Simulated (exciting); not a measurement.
# O K-edge absorption of LaGaO3, all-electron BSE

How far do the exchange and direct terms reshape the O K edge of LaGaO3?

Main program and level: exciting sodium; X-ray absorption, core-level Bethe-Salpeter equation, exchange and statically screened direct term, Tamm-Dancoff, all-electron LAPW+lo LDA.

## (1) Starting point

Symmetry: R-3c, No. 167, trigonal system. The conventional cell has a = 5.543 Å, b = 5.543 Å, c = 13.433 Å, α = 90.00°, β = 90.00°, γ = 120.00°. Nearest to La lie 12 O at 2.47 to 3.08 Å. Ga has 6 O at 1.98 Å nearest. O has 2 Ga at 1.98 Å and 4 La at 2.47 to 3.08 Å nearest. Farther neighbours and most contacts between anions are not listed.

Coordinates:

```
La Ga O
1.0
     2.77145    1.60010    4.47760
    -2.77145    1.60010    4.47760
     0.00000   -3.20019    4.47760
La Ga O
2 2 6
Direct
  0.75000 0.75000 0.75000
  0.25000 0.25000 0.25000
  0.50000 0.50000 0.50000
  0.00000 0.00000 0.00000
  0.30480 0.75000 0.19520
  0.75000 0.19520 0.30480
  0.19520 0.30480 0.75000
  0.69520 0.25000 0.80480
  0.25000 0.80480 0.69520
  0.80480 0.69520 0.25000
```

Differences between curves are given as r.m.s. difference over r.m.s. height.

## (2) The self-consistent potential

The species files are the program's own, with muffin-tin radii set in the input.

input.xml reads:

```
<input>
  <title>LaGaO3</title>
  <structure speciespath="." autormt="false" epslat="1.0e-5">
    <crystal>
      <basevect>5.2372814671 3.0237458648 8.4614376941</basevect>
      <basevect>-5.2372814671 3.0237458648 8.4614376941</basevect>
      <basevect>0.0000000000 -6.0474917298 8.4614376941</basevect>
    </crystal>
    <species speciesfile="La.xml" rmt="2.310">
      <atom coord="0.7500000000 0.7500000000 0.7500000000"/>
      <atom coord="0.2500000000 0.2500000000 0.2500000000"/>
    </species>
    <species speciesfile="Ga.xml" rmt="2.100">
      <atom coord="0.5000000000 0.5000000000 0.5000000000"/>
      <atom coord="0.0000000000 0.0000000000 0.0000000000"/>
    </species>
    <species speciesfile="O.xml" rmt="1.523">
      <atom coord="0.3048000000 0.7500000000 0.1952000000"/>
      <atom coord="0.7500000000 0.1952000000 0.3048000000"/>
      <atom coord="0.1952000000 0.3048000000 0.7500000000"/>
      <atom coord="0.6952000000 0.2500000000 0.8048000000"/>
      <atom coord="0.2500000000 0.8048000000 0.6952000000"/>
      <atom coord="0.8048000000 0.6952000000 0.2500000000"/>
    </species>
  </structure>
  <groundstate do="fromscratch" xctype="LDA_PW" ngridk="3 3 3" rgkmax="6.5" gmaxvr="14" nempty="8" swidth="0.001" maxscl="100" epsengy="1e-5"/>
</input>
```

Launch:

```sh
OMP_NUM_THREADS=1 mpirun -n 2 exciting
```

Output:

```text
EXCITING SODIUM started
********************************************************************************
* Ground-state run starting from atomic densities                              *
********************************************************************************
+ Starting initialization                                                      +
 Lattice vectors (cartesian) :
      5.2372814671      3.0237458648      8.4614376941
     -5.2372814671      3.0237458648      8.4614376941
      0.0000000000     -6.0474917298      8.4614376941
 Reciprocal lattice vectors (cartesian) :
      0.5998517882      0.3463245914      0.2475223689
     -0.5998517882      0.3463245914      0.2475223689
      0.0000000000     -0.6926491828      0.2475223689
 Unit cell volume                           :     803.9825329190
 Brillouin zone volume                      :       0.3085268688
 Species :    1 (La)
     parameters loaded from                 :    La.xml
     name                                   :    lanthanum
     nuclear charge                         :     -57.00000000
     electronic charge                      :      57.00000000
     atomic mass                            :  253209.23640000
     muffin-tin radius                      :       2.31000000
     # of radial points in muffin-tin       :     600
     atomic positions (lattice) :
       1 :   0.00000000  0.00000000  0.00000000
       2 :   0.50000000  0.50000000  0.50000000
 Species :    2 (Ga)
     parameters loaded from                 :    Ga.xml
     name                                   :    gallium
     nuclear charge                         :     -31.00000000
     electronic charge                      :      31.00000000
     atomic mass                            :  127097.25380000
     muffin-tin radius                      :       2.10000000
     # of radial points in muffin-tin       :     350
     atomic positions (lattice) :
       1 :   0.75000000  0.75000000  0.75000000
       2 :   0.25000000  0.25000000  0.25000000
 Species :    3 (O)
     parameters loaded from                 :    O.xml
     name                                   :    oxygen
     nuclear charge                         :      -8.00000000
     electronic charge                      :       8.00000000
     atomic mass                            :   29165.12203000
     muffin-tin radius                      :       1.52300000
     # of radial points in muffin-tin       :     250
     atomic positions (lattice) :
       1 :   0.55480000  0.00000000  0.44520000
       2 :   0.00000000  0.44520000  0.55480000
       3 :   0.44520000  0.55480000  0.00000000
       4 :   0.94520000  0.50000000  0.05480000
       5 :   0.50000000  0.05480000  0.94520000
       6 :   0.05480000  0.94520000  0.50000000
 Total number of atoms per unit cell        :      10
 Spin treatment                             :    spin-unpolarised
 Number of Bravais lattice symmetries       :      12
 Number of crystal symmetries               :      12
 k-point grid                               :       3    3    3
 Total number of k-points                   :       6
 k-point set is reduced with crystal symmetries
 R^MT_min * |G+k|_max (rgkmax)              :       6.50000000
 Species with R^MT_min                      :       3 (O)
 Maximum |G+k| for APW functions            :       4.26789232
 Maximum |G| for potential and density      :      14.00000000
 G-vector grid sizes                        :      48    48    48
 Total number of G-vectors                  :   37243
 Maximum angular momentum used for
     APW functions                          :       8
     computing H and O matrix elements      :       8
     potential and density                  :       8
     inner part of muffin-tin               :       2
 Total nuclear charge                       :    -224.00000000
 Total electronic charge                    :     224.00000000
 Total core charge                          :     140.00000000
 Total valence charge                       :      84.00000000
 Number of empty states                     :       8
 Total number of valence states             :      51
 Maximum Hamiltonian size                   :    1139
 Maximum number of plane-waves              :    1061
 Total number of local-orbitals             :      78
 Exchange-correlation type                  :       3
     Perdew-Wang, Phys. Rev. B 45, 13244 (1992)
 Smearing scheme                            :    Gaussian
 Smearing width                             :       0.00100000
 Using multisecant Broyden potential mixing
+ Ending initialization                                                        +
********************************************************************************
* Groundstate module started                                                   *
********************************************************************************
 Output level for this task is set to normal
+ Self-consistent loop started                                                 +
 Density and potential initialised from atomic data
+ SCF iteration number :    1                                                  +
 Total energy                               :    -21302.21110386
 _______________________________________________________________
 Fermi energy                               :         0.29610545
 Kinetic energy                             :     22588.79728095
 Coulomb energy                             :    -43299.94608195
 Exchange energy                            :      -570.99910601
 Correlation energy                         :       -20.06319685
 DOS at Fermi energy (states/Ha/cell)       :         0.00000000
 Electron charges :
     core                                   :       140.00000000
     core leakage                           :         0.01424630
     valence                                :        84.00000000
     interstitial                           :        16.12714713
     charge in muffin-tin spheres :
                  atom     1    La          :        52.97320951
                  atom     2    La          :        52.97320951
                  atom     3    Ga          :        28.79162381
                  atom     4    Ga          :        28.79162381
                  atom     5     O          :         7.39053104
                  atom     6     O          :         7.39053104
                  atom     7     O          :         7.39053104
                  atom     8     O          :         7.39053104
                  atom     9     O          :         7.39053104
                  atom    10     O          :         7.39053104
     total charge in muffin-tins            :       207.87285287
     total charge                           :       224.00000000
 Estimated fundamental gap                  :         0.20133412
        valence-band maximum at    1      0.0000  0.0000  0.0000
     conduction-band minimum at    1      0.0000  0.0000  0.0000
[... further iterations ...]
| Convergence targets achieved. Performing final SCF iteration                 +
 Total energy                               :    -21314.64379339
 _______________________________________________________________
 Fermi energy                               :         0.34797456
 Kinetic energy                             :     22573.77093297
 Coulomb energy                             :    -43298.49234831
 Exchange energy                            :      -569.91012199
 Correlation energy                         :       -20.01225606
 DOS at Fermi energy (states/Ha/cell)       :         0.00000000
 Electron charges :
     core                                   :       140.00000000
     core leakage                           :         0.01383637
     valence                                :        84.00000000
     interstitial                           :        17.83584360
     charge in muffin-tin spheres :
                  atom     1    La          :        53.25382186
                  atom     2    La          :        53.25382186
                  atom     3    Ga          :        29.09401025
                  atom     4    Ga          :        29.09401025
                  atom     5     O          :         6.91141537
                  atom     6     O          :         6.91141537
                  atom     7     O          :         6.91141537
                  atom     8     O          :         6.91141537
                  atom     9     O          :         6.91141537
                  atom    10     O          :         6.91141537
     total charge in muffin-tins            :       206.16415640
     total charge                           :       224.00000000
 Estimated fundamental gap                  :         0.12822645
        valence-band maximum at    4      0.6667  0.3333  0.0000
     conduction-band minimum at    1      0.0000  0.0000  0.0000
+ Self-consistent loop stopped                                                 +
 STATE.OUT is written
********************************************************************************
* Groundstate module stopped                                                   *
********************************************************************************
 Total time spent (seconds)                 :       165.56
| EXCITING SODIUM stopped                                                      =
```

Wall time 2.8 min (2 MPI ranks of Arm Neoverse V2, shared host).

The mesh shows a gap of 3.49 eV. Core levels (Dirac, from the valence top):

| atom | level | energy (eV) |
| --- | --- | --- |
| O | 1s1/2 | -500.0 |

## (3) A richer basis for the empty states

Each species file gets more local orbitals, built from u and its energy derivative at 0.15 Ha and u at 0.9 Ha.

input.xml is that of step 2.

SPECIES.xml, added lines reads:

```
<lo l="L">  <!-- L = 0, 1, 2, and 3 from Cs on -->
  <wf matchingOrder="0" trialEnergy="0.1500" searchE="false"/>
  <wf matchingOrder="1" trialEnergy="0.1500" searchE="false"/>
  <wf matchingOrder="0" trialEnergy="0.9000" searchE="false"/>
</lo>
```

Launch:

```sh
OMP_NUM_THREADS=1 mpirun -n 2 exciting
```

Output:

```text
EXCITING SODIUM started
********************************************************************************
* Ground-state run starting from atomic densities                              *
********************************************************************************
+ Starting initialization                                                      +
[... lattice and species ...]
 Spin treatment                             :    spin-unpolarised
 Number of Bravais lattice symmetries       :      12
[...]
valence-band maximum at    4      0.6667  0.3333  0.0000
     conduction-band minimum at    1      0.0000  0.0000  0.0000
+ Self-consistent loop stopped                                                 +
 STATE.OUT is written
********************************************************************************
* Groundstate module stopped                                                   *
********************************************************************************
 Total time spent (seconds)                 :       197.39
| EXCITING SODIUM stopped                                                      =
[key lines of the parts left out:]
Total energy                               :    -21314.64534268
Fermi energy                               :         0.34830364
```

Wall time 3.3 min (2 MPI ranks).

Against the first ground state the total energy moves by -4 meV an atom and the gap by 0.00 eV.

(Continued in part 2 of 3.)

[Banner, clock and machine lines of the logs are left out without a mark of their own.]

[Logs are printed without paths, hosts, clocks, repeated set-up lines and the standing remarks that a program may print on its own settings, such as how far it seeks lower states.]

[Hosts, paths, dates, database ids (printed as entryN), source tags and the programs' standing remarks are cut or masked in the printed files.]
